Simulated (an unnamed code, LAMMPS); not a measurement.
## Hybrid functionals on liquid (K,Li)2CO3 at 1100 K (180 atoms)

Wanted: a ladder of functionals for liquid (K,Li)2CO3 at 1100 K (180 atoms) at one geometry.

Main program and level: unnamed code; Kohn-Sham DFT, PBE, PAW (set soft_2), plane waves.

Report form: the programs' logs are mostly left out.

## 1. The structure

The cell holds 180 atoms: 30 C, 90 O, 23 K and 37 Li. Cell: a = 13.844 Å, b = 13.844 Å, c = 13.844 Å, α = 90.0°, β = 90.0°, γ = 90.0°. 23 K+, 37 Li+, 30 CO3 2- placed at random, at 1.85 g/cm³; overlaps pushed apart, then 10 ps at 1500 K with harmonic planar carbonate ions with charges +1 on C and -1 on O; Joung-Cheatham ions (J. Phys. Chem. B 112, 9020 (2008)); charges of ions scaled by 0.8. Snapshot after 20 ps at 1100 K and fixed volume. The starting density is a measured one.

Limits known from the start: The network of bonds at the start is that of the classical potential that made the cell, and needn't be the one that DFT or experiment would give. The Brillouin zone is sampled at Γ only, in a cell whose shortest periodic width is 14 Å.

## 2. The classical run that made the cell

A classical potential supplies the starting structure, since it reaches far longer times than DFT.

This step: classical MD, harmonic planar carbonate ions with charges +1 on C and -1 on O; Joung-Cheatham ions (J. Phys. Chem. B 112, 9020 (2008)); charges of ions scaled by 0.8 (LAMMPS 22 Jul 2025 - Update 4).

Input file in.lmp:

```
# liquid (K,Li)2CO3
units real
atom_style full
boundary p p p
bond_style harmonic
angle_style harmonic
dihedral_style opls
improper_style harmonic
special_bonds lj 0 0 0.5 coul 0 0 0.75
read_data data.lmp
neigh_modify delay 0 every 1 check yes one 4000
comm_modify cutoff 12.0
timestep 0.5
thermo_style custom step time temp pe press density
thermo_modify norm yes
# push overlapping molecules apart
pair_style soft 2.6
pair_coeff * * 0.0
variable a equal ramp(1,60)
fix ad all adapt 1 pair soft a * * v_a
velocity all create 1500 247211 mom yes dist gaussian
fix lim all nve/limit 0.03
fix lan all langevin 1500 1500 50 247212 zero yes
thermo 1000
run 3000 post no
unfix ad
pair_style lj/cut/coul/long 9.0
pair_modify mix arithmetic tail yes
pair_coeff 1 1 0.0860 3.4000   # C
pair_coeff 2 2 0.1553 3.1660   # O
pair_coeff 3 3 0.4297 2.8384   # K
pair_coeff 4 4 0.3367 1.4094   # Li
kspace_style pppm 1.0e-4
thermo 100
# [... 16 lines left out ...]
compute msd all msd com yes
thermo 5000
fix md all nvt temp 1100 1100 100
run 20000 post no
print "== T1100: mean square displacement over the hold $(c_msd[4]:%.2f) A^2"
unfix md
uncompute msd
write_dump all custom T1100.dump id type xs ys zs modify sort id
```

On the command line:

```bash
lmp -in in.lmp -log none -nocite
```

The input also reads data.lmp (atoms, bonds and types; not printed here).

## 3. Plane-wave single point

This run is the reference for what follows, at a cutoff of 420 eV.

Input file input.yaml:

```yaml
crystal:
  lattice:
    - [13.84441, 0.0, 0.0]
    - [0.0, 13.84441, 0.0]
    - [0.0, 0.0, 13.84441]
  atoms:
    - { symbol: C, position: [0.22429, 0.65114, 0.28939] }
    - { symbol: O, position: [0.30509, 0.65145, 0.24072] }
    - { symbol: O, position: [0.15008, 0.66155, 0.24308] }
    - { symbol: O, position: [0.23329, 0.66463, 0.37827] }
    - { symbol: C, position: [0.49254, 0.75237, 0.37646] }
    - { symbol: O, position: [0.50448, 0.83362, 0.40544] }
    - { symbol: O, position: [0.52635, 0.72136, 0.29263] }
    - { symbol: O, position: [0.4594, 0.68733, 0.44279] }
    - { symbol: C, position: [0.61111, 0.16346, 0.45903] }
    - { symbol: O, position: [0.68094, 0.22548, 0.48034] }
    - { symbol: O, position: [0.52165, 0.18716, 0.48964] }
    - { symbol: O, position: [0.6255, 0.10773, 0.38496] }
    - { symbol: C, position: [0.4599, 0.64159, 0.78991] }
    - { symbol: O, position: [0.43481, 0.5966, 0.85932] }
    - { symbol: O, position: [0.42033, 0.64451, 0.71264] }
    - { symbol: O, position: [0.51313, 0.70423, 0.8083] }
    - { symbol: C, position: [0.78002, 0.76752, 0.75225] }
    - { symbol: O, position: [0.70828, 0.83346, 0.76728] }
    - { symbol: O, position: [0.8062, 0.75449, 0.6721] }
    - { symbol: O, position: [0.81131, 0.71616, 0.82544] }
    - { symbol: C, position: [0.38452, 0.2584, 0.79802] }
    - { symbol: O, position: [0.44815, 0.21082, 0.76028] }
    - { symbol: O, position: [0.30573, 0.23278, 0.75711] }
    - { symbol: O, position: [0.37956, 0.32589, 0.84868] }
    - { symbol: C, position: [0.24675, 0.71997, 0.95178] }
    - { symbol: O, position: [0.16096, 0.70196, 0.95449] }
    - { symbol: O, position: [0.26974, 0.75016, 0.86356] }
    - { symbol: O, position: [0.3002, 0.68332, 0.00242] }
    - { symbol: C, position: [0.86387, 0.47449, 0.61632] }
    - { symbol: O, position: [0.95489, 0.4963, 0.62574] }
    - { symbol: O, position: [0.81568, 0.50604, 0.54255] }
    - { symbol: O, position: [0.8127, 0.41235, 0.66832] }
    [... 142 atom lines left out ...]
    - { symbol: Li, position: [0.04969, 0.57806, 0.9844] }
    - { symbol: Li, position: [0.73449, 0.41278, 0.78519] }
    - { symbol: Li, position: [0.15416, 0.5987, 0.60289] }
    - { symbol: Li, position: [0.24138, 0.34585, 0.80179] }
    - { symbol: Li, position: [0.33055, 0.05107, 0.05384] }
    - { symbol: Li, position: [0.42036, 0.73803, 0.91293] }
kpoints:
  mp_grid: { grid: [1, 1, 1] }
hamiltonian:
  xc: pbe
scf:
  occupations: { method: fixed }
output:
  forces: true
  stress: true
  populations: true
  dos:
    method: { smearing: { sigma: 0.08 } }
    de: 0.1
    projected: { site_lists: { C: [C], K: [K], Li: [Li], O: [O] } }
  eigenvalues: true
  write_density: true
  write_potential: true
  volumetric_format: npy
```

On the command line:

```bash
dft run input.yaml --threads 10 --pin off --max-ram 102400MiB --backend cuda --events-out ev --progress --plain --runs-dir out
```

The job ended after 4.7 s (1 × NVIDIA H100 80GB HBM3 with 10 threads of AMD EPYC 7R13 (Zen 3), shared host; peak memory 1.5 GiB).

That memory is the host's; the program planned up to 7 GiB on the GPU.

Read from the output:

```
free energy                                      : -101601.6038 eV
free energy per atom                             : -564.4534 eV/atom
SCF cycles                                       : 11
pressure                                         : 5.39 GPa
r.m.s. force component                           : 2.494 eV/Å
longest force                                    : 14.15 eV/Å
Fermi energy                                     : 3.158 eV
gap (highest filled to lowest empty level) : 1.988 eV
spilling of the projection                       : 0.009411
```

The r.m.s. force component of 2.5 eV/Å and the pressure of 5.4 GPa set the scale for the differences below.

## 4. Functional HSE06

HSE06 mixes in a quarter of exact exchange at short range, which counters self-interaction, at a higher cost.

This step: Kohn-Sham DFT, HSE06, PAW (set soft_2), plane waves (unnamed code).

input.yaml, as its differences from that of step 3:

```diff
@@ -10,3 +10,3 @@
 hamiltonian:
-  xc: pbe
+  xc: hse06
 scf:
@@ -22,4 +22 @@
   eigenvalues: true
-  write_density: true
-  write_potential: true
-  volumetric_format: npy
```

The job ended after 69 s (1 × NVIDIA H100 80GB HBM3 with 10 threads; peak memory 9.7 GiB).

That memory is the host's; the program planned up to 9 GiB on the GPU.

The program notes that the exchange threshold is loose for the stress and the SCF threshold is loose for the stress.

Forces differ from the reference by 422 meV/Å r.m.s., 17 % of their size; the pressure by -2.9 GPa and the gap by +1.6 eV. It took 69 s and 18 cycles; the reference's time can't be set against it, since the two runs asked for unlike analyses.

The run gave:

```yaml
free_energy: -101606.4690 eV
free_energy_per_atom: -564.4804 eV/atom
scf_cycles: 18
pressure: 2.45 GPa
r_m_s_force_component: 2.373 eV/Å
longest_force: 13.27 eV/Å
fermi_energy: 1.922 eV
spacing_of_highest_filled_and_lowest_empty_level: 3.557 eV
spilling_of_the_projection: 0.009229
```

Length of the force by element:

| element | coordination | atoms | mean length of the force (eV/Å) | spread | least | most |
| --- | --- | --- | --- | --- | --- | --- |
| C | all | 30 | 5.33 | 2.37 | 1.65 | 12.2 |
| K | all | 23 | 0.684 | 0.380 | 0.151 | 1.46 |
| Li | all | 37 | 0.710 | 0.303 | 0.242 | 1.38 |
| O | all | 90 | 3.88 | 2.64 | 0.572 | 13.3 |

Löwdin charges by element (they lack the spilled electrons, 0.050 e an atom on average):

| element | coordination | atoms | mean charge (e) | spread | least | most |
| --- | --- | --- | --- | --- | --- | --- |
| C | all | 30 | 0.701 | 0.0264 | 0.640 | 0.751 |
| K | all | 23 | 0.864 | 0.0142 | 0.842 | 0.894 |
| Li | all | 37 | 0.788 | 0.0116 | 0.771 | 0.813 |
| O | all | 90 | -0.678 | 0.0493 | -0.781 | -0.565 |

Density of states as counts of states in windows of 1 eV (from the Fermi level), total and the larger projections:

| from (eV) | to (eV) | total | O p | C p | O s | K p |
| --- | --- | --- | --- | --- | --- | --- |
| -18 | -16 | 0.0 | 0.0 | 0.0 | 0.0 | 0.0 |
| -16 | -15 | 10.1 | 0.0 | 0.0 | 0.0 | 10.0 |
| -15 | -14 | 65.8 | 0.5 | 0.1 | 0.1 | 65.0 |
| -14 | -13 | 50.8 | 0.7 | 0.1 | 0.1 | 49.7 |
| -13 | -12 | 11.3 | 0.2 | 0.0 | 0.0 | 11.1 |
| -12 | -11 | 0.0 | 0.0 | 0.0 | 0.0 | 0.0 |
| -11 | -10 | 1.0 | 0.5 | 0.0 | 0.2 | 0.0 |
| -10 | -9 | 27.7 | 15.7 | 0.3 | 7.3 | 0.2 |
| -9 | -8 | 42.9 | 25.2 | 4.4 | 8.8 | 0.3 |
| -8 | -7 | 102.7 | 66.7 | 20.4 | 11.9 | 0.4 |
| -7 | -6 | 63.6 | 41.0 | 14.0 | 6.7 | 0.3 |
| -6 | -5 | 2.1 | 1.3 | 0.7 | 0.1 | 0.0 |
| -5 | -4 | 9.1 | 8.5 | 0.0 | 0.0 | 0.0 |
| -4 | -3 | 84.7 | 80.7 | 0.2 | 0.2 | 0.2 |
| -3 | -2 | 113.2 | 109.2 | 0.3 | 0.3 | 0.2 |
| -2 | -1 | 59.5 | 58.0 | 0.1 | 0.1 | 0.1 |
| -1 | 0 | 32.2 | 31.6 | 0.0 | 0.1 | 0.0 |
| 0 | 1 | 1.2 | 1.2 | 0.0 | 0.0 | 0.0 |
| 1 | 3 | 0.0 | 0.0 | 0.0 | 0.0 | 0.0 |
| 3 | 4 | 2.0 | 0.1 | 0.1 | 0.3 | 0.0 |
| 4 | 5 | 17.3 | 2.2 | 2.2 | 1.0 | 0.1 |

The curve was stored every 0.100 eV, coarse against its broadening of 0.08 eV, so these counts are rough.

With fixed occupations the program's Fermi level is the highest filled level; weight inside the gap is the broadening of levels at its edges.

Between -26 and -18 eV lie 176 more states.

The stored curve holds about 854 of the 978 electrons; the rest, give or take the few that broadening carries across the Fermi level, lie in deeper levels below its range.

The levels nearest the highest filled one (over half full), pooled over k-points and spins:

| level less the highest filled one (eV) | occupation |
| --- | --- |
| -0.519 | 2 |
| -0.513 | 2 |
| -0.505 | 2 |
| -0.162 | 2 |
| -0.112 | 2 |
| 0 | 2 |
| 3.56 | 0 |
| 4.17 | 0 |
| 4.27 | 0 |
| 4.34 | 0 |
| 4.37 | 0 |
| 4.57 | 0 |

## 5. Functional r2SCAN (500 eV)

The meta-GGA r2SCAN uses the kinetic energy density as well as the density and its gradient. Besides, the cutoff goes from 420 to 500 eV.

This step: Kohn-Sham DFT, r2SCAN, PAW (set soft_2), plane waves (unnamed code).

input.yaml, as its differences from that of step 4:

```diff
@@ -10,3 +10,3 @@
 hamiltonian:
-  xc: hse06
+  xc: r2scan
 scf:
```

Elapsed: 5.8 s, on 1 × NVIDIA H100 80GB HBM3 with 10 threads; peak memory 2 GiB.

That memory is the host's; the program planned up to 8.4 GiB on the GPU.

Forces differ from the reference by 231 meV/Å r.m.s., 9.2 % of their size; the pressure by -2.4 GPa and the gap by +0.49 eV.

## 6. Functional LDA

LDA has no gradient correction and tends to overbind.

This step: Kohn-Sham DFT, LDA, PAW (set soft_2), plane waves (unnamed code).

input.yaml, as its differences from that of step 5:

```diff
@@ -10,3 +10,3 @@
 hamiltonian:
-  xc: r2scan
+  xc: lda
 scf:
```

Elapsed: 4.4 s, on 1 × NVIDIA H100 80GB HBM3 with 10 threads; peak memory 1.4 GiB.

That memory is the host's; the program planned up to 7.1 GiB on the GPU.

Forces differ from the reference by 318 meV/Å r.m.s., 13 % of their size; the pressure by -4.8 GPa and the gap by -0.18 eV.

## 7. Functional HSE06, support functions

HSE06 mixes in a quarter of exact exchange at short range, which counters self-interaction, at a higher cost. Besides, the program derives a nominal cutoff of 464 eV for this run, against the reference's 420 and the basis becomes support functions.

This step: Kohn-Sham DFT, HSE06, PAW (set soft_2), localised support functions (medium) (unnamed code).

input.yaml, the sections that differ from step 6:

```yaml
hamiltonian:
  xc: hse06
scf:
  occupations: { method: fixed }
  eigensolver: { kind: { support_functions: { accuracy: medium } } }
  max_iter: 150
output:
  forces: true
  stress: true
  populations: true
  dos:
    method: { smearing: { sigma: 0.08 } }
    de: 0.1
    projected: { site_lists: { C: [C], K: [K], Li: [Li], O: [O] } }
# crystal, kpoints: as in step 6
```

Elapsed: 28 s, on 1 × NVIDIA H100 80GB HBM3 with 10 threads; peak memory 3.5 GiB; 59 s of CPU time.

That memory is the host's; the program planned up to 16 GiB on the GPU.

The program notes that the band table was not solved further than the SCF left it and it switched symmetry off.

Keys that differ from the reference: hamiltonian.xc = "hse06", support_functions.accuracy = "medium" and scf.max_iter = 150.

Forces differ from the reference by 427 meV/Å r.m.s., 17 % of their size; the pressure by -3.0 GPa and the gap by +1.6 eV. It took 28 s and 15 cycles; the reference's time can't be set against it, since the two runs asked for unlike analyses. The two runs also began from different starting densities, which bears on cycles and time. Against plane waves with the same functional the forces differ by 6.6 meV/Å r.m.s.

## 8. Functional PBE0

PBE0 mixes in a quarter of exact exchange at all ranges.

This step: Kohn-Sham DFT, PBE0, PAW (set soft_2), plane waves (unnamed code).

input.yaml, the sections that differ from step 7:

```yaml
hamiltonian:
  xc: pbe0
scf:
  occupations: { method: fixed }
output:
  forces: true
  stress: true
  populations: true
  dos:
    method: { smearing: { sigma: 0.08 } }
    de: 0.1
    projected: { site_lists: { C: [C], K: [K], Li: [Li], O: [O] } }
  eigenvalues: true
# crystal, kpoints: as in step 7
```

Elapsed: 77 s, on 1 × NVIDIA H100 80GB HBM3 with 10 threads; peak memory 9.7 GiB.

That memory is the host's; the program planned up to 9 GiB on the GPU.

Forces differ from the reference by 423 meV/Å r.m.s., 17 % of their size; the pressure by -3.0 GPa and the gap by +2.3 eV. It took 77 s and 20 cycles; the reference's time can't be set against it, since the two runs asked for unlike analyses.

## 9. Functional PBEsol

PBEsol restores the gradient expansion of exchange for slowly varying densities and usually gives shorter bonds in solids than PBE.

This step: Kohn-Sham DFT, PBEsol, PAW (set soft_2), plane waves (unnamed code).

input.yaml, as its differences from that of step 8:

```diff
@@ -10,3 +10,3 @@
 hamiltonian:
-  xc: pbe0
+  xc: pbesol
 scf:
```

Run time: 4.1 s. Hardware: 1 × NVIDIA H100 80GB HBM3 with 10 threads; peak memory 1.5 GiB; 6.7 s of CPU time.

That memory is the host's; the program planned up to 7 GiB on the GPU.

Forces differ from the reference by 115 meV/Å r.m.s., 4.6 % of their size; the pressure by -1.7 GPa and the gap by +0.011 eV.

## 10. Functional B3LYP

B3LYP mixes in a fifth of exact exchange at all ranges, with LYP correlation.

This step: Kohn-Sham DFT, B3LYP, PAW (set soft_2), plane waves (unnamed code).

input.yaml, as its differences from that of step 9:

```diff
@@ -10,3 +10,3 @@
 hamiltonian:
-  xc: pbesol
+  xc: b3lyp
 scf:
```

Wall time 71 s (1 × NVIDIA H100 80GB HBM3 with 10 threads); peak memory 9.7 GiB.

That memory is the host's; the program planned up to 9 GiB on the GPU.

Forces differ from the reference by 325 meV/Å r.m.s., 13 % of their size; the pressure by -1.9 GPa and the gap by +1.9 eV. It took 71 s and 20 cycles; the reference's time can't be set against it, since the two runs asked for unlike analyses.

## 11. Other settings

Changed here: scf.mixing.algorithm = "broyden", scf.mixing.beta = 0.1 and scf.n_extra_bands = 16.

This step: Kohn-Sham DFT, PBE, PAW (set soft_2), plane waves (unnamed code).

input.yaml, the sections that differ from step 10:

```yaml
hamiltonian:
  xc: pbe
scf:
  occupations: { method: fixed }
  n_extra_bands: 16
  mixing: { algorithm: broyden, beta: 0.1 }
output:
  forces: true
  stress: true
  populations: intrinsic
  dos:
    method: { smearing: { sigma: 0.1 } }
    de: 0.1
    projected: { site_lists: { C: [C], K: [K], Li: [Li], O: [O] } }
  eigenvalues: true
# crystal, kpoints: as in step 10
```

The job ended after 4.6 s (1 × NVIDIA H100 80GB HBM3 with 10 threads; peak memory 1.5 GiB).

That memory is the host's; the program planned up to 6.7 GiB on the GPU.

Forces differ from the reference by 0.01 meV/Å r.m.s., 4.0e-4 % of their size.

## 12. What each setting buys

Each row is set against the plane-wave reference (Kohn-Sham DFT, PBE, PAW (set soft_2), plane waves; r.m.s. force component 2.49 eV/Å). Energies are set beside the reference only for runs with its functional, potentials and electron count. Times are for 1 × NVIDIA H100 80GB HBM3 with 10 threads of AMD EPYC 7R13 (Zen 3), shared host. The reference's time includes grids, which some other runs skip.

| run | Δ force, r.m.s. (meV/Å) | share of r.m.s. force (%) | Δ energy (meV/atom) | Δ pressure (GPa) | Δ gap (eV) | cycles | time | host memory (GiB) | planned on the GPU (GiB) |
| --- | --- | --- | --- | --- | --- | --- | --- | --- | --- |
| reference | - | - | - | - | - | 11 | 4.7 s | 1.5 | 7 |
| functional HSE06 | 422 | 16.9 | - | -2.94 | 1.57 | 18 | 69 s | 9.7 | 9 |
| functional r2SCAN (500 eV) | 231 | 9.25 | - | -2.41 | 0.491 | 11 | 5.8 s | 2.0 | 8.4 |
| functional LDA | 318 | 12.8 | - | -4.78 | -0.178 | 11 | 4.4 s | 1.4 | 7.1 |
| functional HSE06, support functions | 427 | 17.1 | - | -2.97 | 1.57 | 15 | 28 s | 3.5 | 16 |
| functional PBE0 | 423 | 17.0 | - | -2.98 | 2.34 | 20 | 77 s | 9.7 | 9 |
| functional PBEsol | 115 | 4.62 | - | -1.75 | 0.0114 | 11 | 4.1 s | 1.5 | 7 |
| functional B3LYP | 325 | 13.0 | - | -1.94 | 1.85 | 20 | 71 s | 9.7 | 9 |
| scf.mixing.algorithm = "broyden", scf.mixing.beta = 0.1 and scf.n_extra_bands = 16 | 0.01 | 4.0e-4 | 0 | 0 | 0 | 17 | 4.6 s | 1.5 | 6.7 |

(Continued in part 2 of 2.)

[Logs are printed without paths, hosts, clocks, repeated set-up lines and the standing remarks that a program may print on its own settings, such as how far it seeks lower states.]

[Hosts, paths, dates, database ids (printed as entryN), source tags and the programs' standing remarks are cut or masked in the printed files.]
